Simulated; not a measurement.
# LiF (Griceite, Fm-3m): optical mode 1 T1u, moving along [-110] against strain, fitted and tested on a withheld row

System: LiF (Griceite, Fm-3m), 1 Li and 1 F in the cell. From the study “LiF (Griceite, Fm-3m): modes against uniaxial strain along [110]”.

Method: DFT LDA, scalar-relativistic, plane waves, PAW; PAW set soft_1. Settings shared by all rows: cutoff 420 eV. These are harmonic frequencies at zero temperature: anharmonic shifts, linewidths and thermal expansion are left out. The PAW files were made for PBE; the program adapts parts of them to the functional of the run, but their partial waves stay those of PBE, an approximation that was not tested in this session. Only the zone centre was solved, so an instability at another wavevector cannot show here.

Without the LO-TO term; optical modes are counted from below at rest and tracked from member to member by their patterns, and modes that stay within 0.3 cm⁻¹ of each other stand once; labels, where given, are those at rest; the edges not held and the atoms are relaxed in each cell.

Results; the value marked ? is withheld:

```
strain (%)  optical mode 1 T1u, moving along [-110] (cm⁻¹)
        -4                                           393.0
        -3                                           379.7
        -2                                               ?
        -1                                           352.8
         0                                           339.1
         1                                           325.3
         2                                           311.4
         3                                           297.5
         4                                           283.4
```

Q: Choose a law, fit it, and give the withheld optical mode 1 T1u, moving along [-110] (strain = -2 %).

**Law.** A mode that keeps its pattern shifts smoothly with strain, linearly at first; a cubic holds the slope and its change. In symbols, ω = c0 + c1 x + c2 x² + c3 x³, x in %, with optical mode 1 T1u, moving along [-110] in cm⁻¹.

**Fit.** Least squares on 8 rows gives c0 = 339.098, c1 = -13.73, c2 = -0.056095 and c3 = 0.0020315.

```
strain (%)  computed     fit  computed − fit
        -4     393.0  392.99            0.01
        -3     379.7  379.73           -0.03
        -1     352.8  352.77            0.03
         0     339.1  339.10            0.00
         1     325.3  325.31           -0.01
         2     311.4  311.43           -0.03
         3     297.5  297.46            0.04
         4     283.4  283.41           -0.01
```

At zero strain the mode shifts by -13.7 cm⁻¹, or -4.05 %, for each percent of strain.

**Prediction.** At strain = -2 % the law predicts 366.32 cm⁻¹. The computed value is 366.3 cm⁻¹, within one unit of its last digit of the prediction. The row lies between fitted rows, so this is an interpolation. The miss is of the size of the rounding of the printed values.

Measured cost of this study's runs, whether or not they are used above (LDA, LiF, 2 atoms, cutoff 420 eV), all on 4 threads of Arm Neoverse V1, shared host:

| run | k-mesh | runs | wall time |
| --- | --- | --- | --- |
| cell relaxation | 10×10×10 | 2 | 0.58 to 1.7 s each |
| cell relaxation | 12×12×12 | 9 | 1.1 to 5.9 s each |
| DFPT phonons | 12×12×12 | 9 | 4 to 6.5 s each |

[Logs are printed without paths, hosts, clocks, repeated set-up lines and the standing remarks that a program may print on its own settings, such as how far it seeks lower states.]

[Hosts, paths, dates, database ids (printed as entryN), source tags and the programs' standing remarks are cut or masked in the printed files.]
